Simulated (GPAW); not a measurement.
# A GW chain in GPAW: BaO (Fm-3m)

Aim: the G0W0 gap of BaO (Fm-3m) on PBE, step by step.

Method: PBE and many-body steps on it, plane waves, in GPAW 26.7.0.

The database entry behind the starting cell differs from later determinations by our own check (about 0.7 % short), so it need not match the best structure at ambient conditions.

## Step 1: Set-up

It takes space group Fm-3m (No. 225, cubic). Conventional cell: a = 5.500 Å, b = 5.500 Å, c = 5.500 Å, α = 90.00°, β = 90.00°, γ = 90.00°. Nearest to Ba lie 6 O at 2.75 Å. Nearest to O lie 6 Ba at 2.75 Å. Farther neighbours and most contacts between anions are not listed.

Structure file:

```cif
data_structure
_symmetry_space_group_name_H-M 'P 1'
_symmetry_Int_Tables_number 1
_cell_length_a 3.8891
_cell_length_b 3.8891
_cell_length_c 3.8891
_cell_angle_alpha 60.000
_cell_angle_beta 60.000
_cell_angle_gamma 60.000
_cell_volume 41.59
loop_
_atom_site_label
_atom_site_type_symbol
_atom_site_fract_x
_atom_site_fract_y
_atom_site_fract_z
_atom_site_occupancy
Ba1 Ba 0.00000 0.00000 0.00000 1
O2 O 0.50000 0.50000 0.50000 1
```

The cell and positions come from the Crystallography Open Database and are kept as given unless a step says otherwise. Spin-orbit coupling is left out unless a step names it.

## Step 2: Ground state

This step: GPAW 26.7.0; DFT, PBE, plane waves, PAW.

The ground-state density comes first.

The input, run.py:

```python
import json
import numpy as np
from gpaw.mpi import world
from ase import Atoms
from gpaw import GPAW, PW, FermiDirac

atoms = Atoms(['Ba', 'O'],
    cell=[[0.0000000000, 2.7500000000, 2.7500000000],
      [2.7500000000, 0.0000000000, 2.7500000000],
      [2.7500000000, 2.7500000000, 0.0000000000]],
    scaled_positions=[[0.0000000000, 0.0000000000, 0.0000000000],
      [0.5000000000, 0.5000000000, 0.5000000000]],
    pbc=(True, True, True))
calc = GPAW(mode=PW(600),
    xc='PBE',
    kpts={'size': (8, 8, 8), 'gamma': True},
    occupations=FermiDirac(0.001),
    nbands=-7,
    convergence={'density': 1e-6, 'bands': -3},
    maxiter=100,
    txt='gs.txt')
atoms.calc = calc
res = {'energy': atoms.get_potential_energy()}
kpts = calc.get_ibz_k_points()
res['kpts'] = kpts
res['eigenvalues'] = [calc.get_eigenvalues(kpt=k) for k in range(len(kpts))]
res['n_electrons'] = calc.get_number_of_electrons()
calc.write('gs.gpw')

if world.rank == 0:
    with open('result.json', 'w') as f:
        json.dump(res, f, default=lambda x: x.tolist())
```

The run is started by

```
mpirun -n 4 gpaw python run.py
```

Log:

```text
__  _  _
 | _ |_)|_||  |
 |__||  | ||/\| - 26.7.0

Input parameters:
  mode=PW(ecut=600.0),
  convergence={'density': 1e-06, 'bands': -3},
  kpts=MonkhorstPack(size=(8, 8, 8), gamma=True),
  maxiter=100,
  nbands=-7,
  occupations=Occupations(name='fermi-dirac', width=0.001, fixmagmom=False),
  xc=XC(name='PBE')
  [... matrices ...]
Diagonalizing LCAO Hamiltonian
Converting LCAO to pw mode

                O

       Ba

Atoms  # Å, Bohr magnetons
|   | symbol |        x |        y |        z |    initial magnetic moments |
| 0 |     Ba | 0.000000 | 0.000000 | 0.000000 | ( 0.0000,  0.0000,  0.0000) |
| 1 |      O | 2.750000 | 2.750000 | 2.750000 | ( 0.0000,  0.0000,  0.0000) |

Unit cell  # Å
| periodic |        x |        y |        z |  lengths |    angles |
|      yes | 0.000000 | 2.750000 | 2.750000 | 3.889087 | 60.000000 |
|      yes | 2.750000 | 0.000000 | 2.750000 | 3.889087 | 60.000000 |
|      yes | 2.750000 | 2.750000 | 0.000000 | 3.889087 | 60.000000 |

Number of symmetries: 48
Symmetry operations  # r_c * U_cc + t_c -> r_c
|    | kind |            matrix            |
|  0 |  σ   |  1, 0, 0,  1, 0,-1,  1,-1, 0 |
|  1 |  C2  |  1, 0, 0,  1,-1, 0,  1, 0,-1 |
|  2 |  E   |  1, 0, 0,  0, 1, 0,  0, 0, 1 |
|  3 |  σ   |  1, 0, 0,  0, 0, 1,  0, 1, 0 |
|  4 |  C4  |  1, 0,-1,  1, 0, 0,  1,-1, 0 |
|  5 |  S6  |  1, 0,-1,  1,-1, 0,  1, 0, 0 |
|  6 |  σ   |  1, 0,-1,  0, 1,-1,  0, 0,-1 |
|  7 |  C3  |  1, 0,-1,  0, 0,-1,  0, 1,-1 |
|  8 |  S6  |  1,-1, 0,  1, 0, 0,  1, 0,-1 |
|  9 |  C4  |  1,-1, 0,  1, 0,-1,  1, 0, 0 |
| 10 |  C3  |  1,-1, 0,  0,-1, 1,  0,-1, 0 |
| 11 |  σ   |  1,-1, 0,  0,-1, 0,  0,-1, 1 |
| 12 |  σ   |  0, 1, 0,  1, 0, 0,  0, 0, 1 |
| 13 |  C4  |  0, 1, 0,  0, 1,-1, -1, 1, 0 |
| 14 |  C3  |  0, 1, 0,  0, 0, 1,  1, 0, 0 |
| 15 |  S6  |  0, 1, 0, -1, 1, 0,  0, 1,-1 |
| 16 |  C2  |  0, 1,-1,  1, 0,-1,  0, 0,-1 |
| 17 |  σ   |  0, 1,-1,  0, 1, 0, -1, 1, 0 |
| 18 |  S4  |  0, 1,-1,  0, 0,-1,  1, 0,-1 |
| 19 |  C4  |  0, 1,-1, -1, 1, 0,  0, 1, 0 |
| 20 |  C3  |  0, 0, 1,  1, 0, 0,  0, 1, 0 |
| 21 |  σ   |  0, 0, 1,  0, 1, 0,  1, 0, 0 |
| 22 |  S6  |  0, 0, 1,  0,-1, 1, -1, 0, 1 |
| 23 |  C4  |  0, 0, 1, -1, 0, 1,  0,-1, 1 |
| 24 |  S4  |  0, 0,-1,  1, 0,-1,  0, 1,-1 |
| 25 |  C3  |  0, 0,-1,  0, 1,-1,  1, 0,-1 |
| 26 |  C2  |  0, 0,-1,  0,-1, 0, -1, 0, 0 |
| 27 |  S6  |  0, 0,-1, -1, 0, 0,  0,-1, 0 |
| 28 |  S4  |  0,-1, 1,  1,-1, 0,  0,-1, 0 |
| 29 |  C4  |  0,-1, 1,  0, 0, 1, -1, 0, 1 |
| 30 |  C2  |  0,-1, 1,  0,-1, 0,  1,-1, 0 |
| 31 |  σ   |  0,-1, 1, -1, 0, 1,  0, 0, 1 |
| 32 |  C3  |  0,-1, 0,  1,-1, 0,  0,-1, 1 |
| 33 |  S6  |  0,-1, 0,  0, 0,-1, -1, 0, 0 |
| 34 |  S4  |  0,-1, 0,  0,-1, 1,  1,-1, 0 |
| 35 |  C2  |  0,-1, 0, -1, 0, 0,  0, 0,-1 |
| 36 |  C2  | -1, 1, 0,  0, 1, 0,  0, 1,-1 |
| 37 |  S6  | -1, 1, 0,  0, 1,-1,  0, 1, 0 |
| 38 |  S4  | -1, 1, 0, -1, 0, 1, -1, 0, 0 |
| 39 |  C3  | -1, 1, 0, -1, 0, 0, -1, 0, 1 |
| 40 |  S6  | -1, 0, 1,  0, 0, 1,  0,-1, 1 |
| 41 |  C2  | -1, 0, 1,  0,-1, 1,  0, 0, 1 |
| 42 |  C3  | -1, 0, 1, -1, 1, 0, -1, 0, 0 |
| 43 |  S4  | -1, 0, 1, -1, 0, 0, -1, 1, 0 |
| 44 |  C2  | -1, 0, 0,  0, 0,-1,  0,-1, 0 |
| 45 |  i   | -1, 0, 0,  0,-1, 0,  0, 0,-1 |
| 46 |  σ   | -1, 0, 0, -1, 1, 0, -1, 0, 1 |
| 47 |  C2  | -1, 0, 0, -1, 0, 1, -1, 1, 0 |

BZ-sampling:
  Number of BZ points: 512
  Number of IBZ points: 29

  Monkhorst-Pack size: [8, 8, 8]
  Monkhorst-Pack shift: [0.0625, 0.0625, 0.0625]

K-points  # in reciprocal-cell coordinates
|     |                                coordinates |     weight |
|   0 | (  0.00000000,   0.00000000,   0.00000000) | 0.00195312 |
|   1 | (  0.12500000,   0.12500000,   0.00000000) | 0.01171875 |
|   2 | (  0.12500000,   0.12500000,   0.12500000) | 0.01562500 |
|   3 | (  0.25000000,   0.12500000,   0.12500000) | 0.02343750 |
|   4 | (  0.25000000,   0.25000000,   0.00000000) | 0.01171875 |
|   5 | (  0.25000000,   0.25000000,   0.12500000) | 0.04687500 |
|   6 | (  0.25000000,   0.25000000,   0.25000000) | 0.01562500 |
|   7 | (  0.37500000,   0.25000000,  -0.37500000) | 0.04687500 |
|   8 | (  0.37500000,   0.25000000,   0.12500000) | 0.04687500 |
|   9 | (  0.37500000,   0.25000000,   0.25000000) | 0.04687500 |
| ... |                                            |            |
|  28 | (  0.50000000,   0.50000000,   0.50000000) | 0.00781250 |

Plane wave coefficients: 1411
Cutoff: 600.0 eV

Spin-components: 1 (collinear spins)
Bands:           15
Projectors:      11
Spin-degeneracy: 2
Datatype:        complex128

  Storage: CPU
  Wave functions: 9_820_560 bytes (2_455_140 per core)
  Projectors: 14_403_488 bytes (3_600_872 per core)
  [... matrices ...]
Parallelization:
  kpt:    4
  domain: 1
  band:   1

Density:
  Valence electrons: 16.0
  Components: 1
  Grid points: [24 24 24]
  Charge: 0.0  # |e|

Potential:
  Grid points: [24 24 24]

species:
  Ba:
    name:    Barium
    Z:       56.0
    valence: 10
    core:    46
    charge:  0.0  # [|e|]
    compensation charges:
      type: gauss
      rc: 0.37  # [Å]
      lmax: 2
    cutoffs:
      filter: 2.06  # [Å]
      core: 2.33  # [Å]
    projectors
    | kind |    occ | energy [eV] | rcut [Å] |
    |   5s |  2.000 |     -33.644 |    1.164 |
    |   6s |  2.000 |      -3.229 |    1.164 |
    |   5p |  6.000 |     -18.744 |    1.164 |
    |    p |        |       0.000 |    1.164 |
    |    d |        |       0.000 |    1.164 |
    |    d |        |      27.211 |    1.164 |

    Using partial waves for Ba as LCAO basis

  O:
    name:    Oxygen
    Z:       8.0
    valence: 6
    core:    2
    charge:  0.0  # [|e|]
    compensation charges:
      type: gauss
      rc: 0.21  # [Å]
      lmax: 2
    cutoffs:
      filter: 1.17  # [Å]
      core: 0.83  # [Å]
    projectors
    | kind |    occ | energy [eV] | rcut [Å] |
    |   2s |  2.000 |     -23.961 |    0.688 |
    |   2p |  4.000 |      -9.029 |    0.598 |
    |    s |        |       3.251 |    0.688 |
    |    p |        |      18.182 |    0.598 |
    |    d |        |       0.000 |    0.619 |

    Using partial waves for O as LCAO basis

Reference energy: -223318.694812  # eV

eigensolver:
  PPCG
  Converge bands: -3
  niter=2

density mixing:
  MSR1-Mixer
  Pratt-step length: 0.05
  Maximum mixing coefficient: 0.75
  Old densities: 10
  SVD Regularization: 0.005
  Good broyden scale: 1.0
  Trust region scale: 1.0
  Backstep threshold: 4.0
  History deletion threshold: 6.0
  Fourier metric: weight=20.0, sigma=0.015

occupation numbers:
  Fermi-Dirac:
    width: 0.0010  # eV

poisson solver:
  ecut: 4800.0  # eV

xc functional:
  name: PBE with 2 nearest neighbor stencil

Initialization done in: 1.238 s

convergence criteria:
- Maximum integral of absolute [dens]ity change: 1e-06 electrons / valence electron
- Maximum [total energy] change in last 3 cyles: 0.0005 eV / valence electron
- Maximum integral of absolute [eigenst]ate change: 4e-08 eV^2 / valence electron
maximum number of iterations: 100

SCF iterations
|iter     |     time |      energy | eigst |  dens |
|iter:   1|  |  -13.749163 | +2.24 |       |
|iter:   2|  |  -13.173748 | +0.85 | -0.89 |
|iter:   3|  |  -11.950042 | +0.05 | -0.95 |
|iter:   4|  |  -11.911828 | -1.28 | -1.39 |
|iter:   5|  |  -11.913788 | -1.69 | -1.62 |
|iter:   6|  |  -11.912893c| -3.43 | -2.37 |
|iter:   7|  |  -11.913084c| -4.29 | -2.78 |
|iter:   8|  |  -11.913084c| -5.85 | -3.45 |
|iter:   9|  |  -11.913084c| -6.65 | -4.08 |
|iter:  10|  |  -11.913084c| -7.61c| -4.87 |
|iter:  11|  |  -11.913084c| -7.77c| -5.33 |
|iter:  12|  |  -11.913084c| -8.93c| -6.35c|

Converged in 12 steps
SCF loop duration: 4.450 s (0.371 s/step)
Energy contributions relative to reference atoms: (reference = -223318.694812)
  [... matrices ...]
Energy contributions:
  Kinetic:          16.058907
  Coulomb:         -13.154363
  Zero:              0.097767
  External:          0.000000
  Xc:              -14.915396
  Entropy:          -0.000000
  Spinorbit:         0.000000
  ----------------------------
  Free energy:     -11.913084
  Extrapolated:    -11.913084

dipole moment: (-33.283486, -33.283486, -33.283486)  # |e|*Ang

Fermi level: 7.961
Eigenvalues  # (at kpt = [0.000, 0.000, 0.000])
| band index |      eig [eV] | occ [0-2] |
|          0 |       -18.489 |     2.000 |
|          1 |        -7.671 |     2.000 |
|          2 |        -2.991 |     2.000 |
|          3 |        -2.991 |     2.000 |
|          4 |        -2.991 |     2.000 |
|          5 |         6.953 |     2.000 |
|          6 |         6.953 |     2.000 |
|          7 |         6.953 |     2.000 |
|          8 |        11.041 |     0.000 |
|          9 |        12.069 |     0.000 |
|         10 |        12.069 |     0.000 |
|         11 |        12.069 |     0.000 |
|         12 |        14.388 |     0.000 |
|         13 |        14.388 |     0.000 |
|         14 |        17.079 |     0.000 |

Gap: 1.921 eV
Transition (v -> c):
  (s=0, k=24, n=7, [0.50, 0.50, 0.00]) -> (s=0, k=24, n=8, [0.50, 0.50, 0.00])
No difference between direct/indirect transitions
# Writing to gs.gpw (mode='')
  [... matrices ...]
```

The job ended after 7.4 s (4 MPI ranks of Arm Neoverse V1, shared host; peak memory 0.64 GiB).

This step gave:

| Property | Result |
| --- | --- |
| total energy | -11.91 eV |
| gap | 1.921 eV |
| k of the valence top | 0.5, 0.5, 0 |
| k of the conduction bottom | 0.5, 0.5, 0 |
| least direct gap | 1.921 eV |

The gap is direct, at (0.500, 0.500, 0.000).

## Step 3: Bands along the symmetry lines

The cheap functional maps the bands first; the places of the edges decide which points the dearer methods must see.

The input, run.py:

```python
import json
import numpy as np
from gpaw.mpi import world
from gpaw import GPAW

path = [[0.000000, 0.000000, 0.000000],
    [0.062500, 0.000000, 0.062500],
    [0.125000, 0.000000, 0.125000],
    [0.187500, 0.000000, 0.187500],
    [0.250000, 0.000000, 0.250000],
    [0.312500, 0.000000, 0.312500],
    [0.375000, 0.000000, 0.375000],
    [0.437500, 0.000000, 0.437500],
    [0.500000, 0.000000, 0.500000],
    [0.515625, 0.031250, 0.515625],
    [0.531250, 0.062500, 0.531250],
    [0.546875, 0.093750, 0.546875],
    [0.562500, 0.125000, 0.562500],
    [0.578125, 0.156250, 0.578125],
    [0.593750, 0.187500, 0.593750],
    [0.609375, 0.218750, 0.609375],
    [0.625000, 0.250000, 0.625000],
    [0.375000, 0.375000, 0.750000],
    [0.328125, 0.328125, 0.656250],
    [0.281250, 0.281250, 0.562500],
    [0.234375, 0.234375, 0.468750],
    [0.187500, 0.187500, 0.375000],
    [0.140625, 0.140625, 0.281250],
    [0.093750, 0.093750, 0.187500],
    [0.046875, 0.046875, 0.093750],
    [0.000000, 0.000000, 0.000000],
    [0.062500, 0.062500, 0.062500],
    [0.125000, 0.125000, 0.125000],
    [0.187500, 0.187500, 0.187500],
    [0.250000, 0.250000, 0.250000],
    [0.312500, 0.312500, 0.312500],
    [0.375000, 0.375000, 0.375000],
    [0.437500, 0.437500, 0.437500],
    [0.500000, 0.500000, 0.500000],
    [0.500000, 0.468750, 0.531250],
    [0.500000, 0.437500, 0.562500],
    [0.500000, 0.406250, 0.593750],
    [0.500000, 0.375000, 0.625000],
    [0.500000, 0.343750, 0.656250],
    [0.500000, 0.312500, 0.687500],
    [0.500000, 0.281250, 0.718750],
    [0.500000, 0.250000, 0.750000],
    [0.500000, 0.218750, 0.718750],
    [0.500000, 0.187500, 0.687500],
    [0.500000, 0.156250, 0.656250],
    [0.500000, 0.125000, 0.625000],
    [0.500000, 0.093750, 0.593750],
    [0.500000, 0.062500, 0.562500],
    [0.500000, 0.031250, 0.531250],
    [0.500000, 0.000000, 0.500000]]
calc = GPAW('gs.gpw').fixed_density(kpts=path,
    symmetry='off',
    nbands=18,
    convergence={'bands': 14},
    txt='bands.txt')
res = {}
kpts = calc.get_ibz_k_points()
res['kpts'] = kpts
res['eigenvalues'] = [calc.get_eigenvalues(kpt=k) for k in range(len(kpts))]
res['n_electrons'] = calc.get_number_of_electrons()

if world.rank == 0:
    with open('result.json', 'w') as f:
        json.dump(res, f, default=lambda x: x.tolist())
```

The run is started by

```
mpirun -n 4 gpaw python run.py
```

Log:

```text
Diagonalizing LCAO Hamiltonian
Converting LCAO to pw mode
convergence criteria:
- Maximum integral of absolute [eigenst]ate change: 4e-08 eV^2 / valence electron
maximum number of iterations: 100

SCF iterations
|iter     |     time |      energy | eigst |  dens |
|iter:   1|  |             | +2.47 |       |
|iter:   2|  |             | +1.31 |       |
|iter:   3|  |             | -0.00 |       |
|iter:   4|  |             | -1.78 |       |
|iter:   5|  |             | -3.72 |       |
|iter:   6|  |             | -5.56 |       |
|iter:   7|  |             | -7.20 |       |
|iter:   8|  |             | -8.00c|       |
SCF steps: 8
  __  _  _
 | _ |_)|_||  |
 |__||  | ||/\| - 26.7.0

Input parameters:
  mode=PW(ecut=600.0),
  convergence={'bands': 14},
  gpts=array([24, 24, 24]),
  kpts=KPoints(kpts=array([[0.      , 0.      , 0.      ],
         [0.0625  , 0.      , 0.0625  ],
         [0.125   , 0.      , 0.125   ],
         [0.1875  , 0.      , 0.1875  ],
[...]
[0.515625, 0.03125 , 0.515625],
[...]
[0.546875, 0.09375 , 0.546875],
[...]
[0.578125, 0.15625 , 0.578125],
[...]
[0.609375, 0.21875 , 0.609375],
[...]
[0.328125, 0.328125, 0.65625 ],
[...]
[0.234375, 0.234375, 0.46875 ],
[...]
[0.140625, 0.140625, 0.28125 ],
[...]
[0.046875, 0.046875, 0.09375 ],
[...]
[0.5     , 0.0625  , 0.5625  ],
         [0.5     , 0.03125 , 0.53125 ],
         [0.5     , 0.      , 0.5     ]])),
  maxiter=100,
  nbands=18,
  occupations=Occupations(name='fermi-dirac', width=0.001, fixmagmom=False),
  parallel={},
  symmetry=Symmetry(point_group=False, time_reversal=False),
  xc=XC(name='PBE')
  [... matrices ...]
timing:  # [seconds]
  Total: 0.024  # ━━━━━━━━━━━━━━━━━━━━━━━━━━━━━━━━━━━━━━━━━━━━━━━━━━━━━━━━━━━
```

Elapsed: 7.5 s, on 4 MPI ranks; peak memory 0.68 GiB; 30 s of CPU time.

This step gave:

| Quantity | Value |
| --- | --- |
| gap | 1.921 eV |
| k of the valence top | 0.5, 0, 0.5 |
| k of the conduction bottom | 0.5, 0, 0.5 |
| least direct gap | 1.921 eV |

The gap is 1.921 eV, as in the run before at this level.

The electronic bands at the labelled points (eV, zero at the top of the highest filled band; v1 is the highest filled band, c1 the lowest empty one):

```tsv
point	v4	v3	v2	v1	c1	c2	c3	c4
Γ	-10.38	-0.43	-0.43	-0.43	3.66	4.68	4.68	4.68
halfway	-10.66	-1.43	-0.41	-0.41	2.94	5.34	6.95	6.95
X	-10.99	-0.21	-0.21	0.00	1.92	6.07	9.00	9.46
halfway	-10.95	-0.46	-0.39	-0.04	2.33	6.40	8.00	9.20
U	-10.82	-0.99	-0.81	-0.16	3.39	6.60	7.11	8.68
jump to K	-10.82	-0.99	-0.81	-0.16	3.39	6.60	7.11	8.68
halfway	-10.41	-1.63	-1.37	-0.49	4.32	5.71	5.82	6.89
Γ	-10.38	-0.43	-0.43	-0.43	3.66	4.68	4.68	4.68
halfway	-10.44	-1.38	-1.06	-1.06	4.45	5.77	5.77	5.91
L	-10.50	-2.07	-1.58	-1.58	4.96	7.23	7.23	8.23
halfway	-10.49	-1.62	-0.98	-0.92	4.86	5.47	7.93	7.98
W	-10.44	-1.42	-0.23	-0.23	4.60	4.60	6.95	9.89
halfway	-10.72	-0.85	-0.27	-0.08	2.70	6.57	7.08	9.41
X	-10.99	-0.21	-0.21	0.00	1.92	6.07	9.00	9.46
```

The electronic bands as a text plot (rows in eV, shown from -8.0 to 7.0 only):

```
    6.7 |+    ++       ++++   +++     ++     +++  +++     +++++
    6.1 |    +  +++++++       +++++         +++      +      +  ++
    5.4 |  ++ ++           +++  +++++      +          +    +
    4.8 |++  +              ++++   +++++++++ ++++++++++++++
    4.2 | +++              +    ++++++   ++++              +
    3.6 |++  +            +           +++                   +
    2.9 |     ++         +                                   +
    2.3 |       +++   +++                                     ++
    1.7 |          +++                                          +
    1.1 |
    0.4 |
   -0.2 |********************************               *********
   -0.8 | ***   ***     ***        ***  *****         **     **
   -1.4 |    ***           ********         *****************
   -2.1 |                                      ******
   -2.7 |
   -3.3 |
   -3.9 |
   -4.6 |
   -5.2 |
   -5.8 |
   -6.4 |
   -7.1 |
   -7.7 |
         Γ           X  U|K            Γ         L        W     X
```

## Step 4: Empty states on the mesh, 6×6×6 mesh, 228 bands

The sums over transitions need many empty states on a uniform mesh; this step solves for them.

The input, run.py:

```python
import json
import numpy as np
from gpaw.mpi import world
from gpaw import GPAW

calc = GPAW('gs.gpw').fixed_density(kpts={'size': (6, 6, 6), 'gamma': True},
    parallel={'domain': 1, 'band': 1},
    txt='nscf.txt')
calc.diagonalize_full_hamiltonian(nbands=228)
calc.write('full.gpw', mode='all')
res = {}
kpts = calc.get_ibz_k_points()
res['kpts'] = kpts
res['eigenvalues'] = [calc.get_eigenvalues(kpt=k) for k in range(len(kpts))]
res['n_electrons'] = calc.get_number_of_electrons()

if world.rank == 0:
    with open('result.json', 'w') as f:
        json.dump(res, f, default=lambda x: x.tolist())
```

The run is started by

```
mpirun -n 4 gpaw python run.py
```

Log:

```text
Diagonalizing LCAO Hamiltonian
Converting LCAO to pw mode
convergence criteria:
- Maximum integral of absolute [eigenst]ate change: 4e-08 eV^2 / valence electron
maximum number of iterations: 100

SCF iterations
|iter     |     time |      energy | eigst |  dens |
|iter:   1|  |             | +2.12 |       |
|iter:   2|  |             | +0.81 |       |
|iter:   3|  |             | -0.19 |       |
[...]
|iter:   7|  |             | -5.60 |       |
|iter:   8|  |             | -6.89 |       |
|iter:   9|  |             | -7.95c|       |
SCF steps: 9
  __  _  _
 | _ |_)|_||  |
 |__||  | ||/\| - 26.7.0

Input parameters:
  mode=PW(ecut=600.0),
  convergence={'density': 1e-06, 'bands': -3},
  gpts=array([24, 24, 24]),
  kpts=MonkhorstPack(size=(6, 6, 6), gamma=True),
  maxiter=100,
  nbands=15,
  occupations=Occupations(name='fermi-dirac', width=0.001, fixmagmom=False),
  parallel={'domain': 1, 'band': 1},
  xc=XC(name='PBE')
Matrix size: 1411x1411
# Writing to full.gpw (mode='all')
  [... matrices ...]

timing:  # [seconds]
  Total: 12.161  # ━━━━━━━━━━━━━━━━━━━━━━━━━━━━━━━━━━━━━━━━━━━━━━━━━━━━━━━━━━
```

Run time: 17 s. Hardware: 4 MPI ranks; peak memory 1.5 GiB.

This step gave:

```
gap                                                           : 1.921 eV
k of the valence top                                          : 0.5, 0.5, 0
k of the conduction bottom                                    : 0.5, 0.5, 0
least direct gap                                              : 1.921 eV
k points computed                                             : 16
lowest point of the top converged band, above the valence top : 163.3931 eV
```

On this mesh the gap is 1.921 eV.

(Continued in part 2 of 2.)

[Paths, hosts, dates, memory and timing lines, banners, echoed tables and standing remarks are left out of the program output.]

[Logs are printed without paths, hosts, clocks, repeated set-up lines and the standing remarks that a program may print on its own settings, such as how far it seeks lower states.]

[Runs of the session that timed out or met a known fault of the program may be left out.]

[Hosts, paths, dates, database ids (printed as entryN), source tags and the programs' standing remarks are cut or masked in the printed files.]
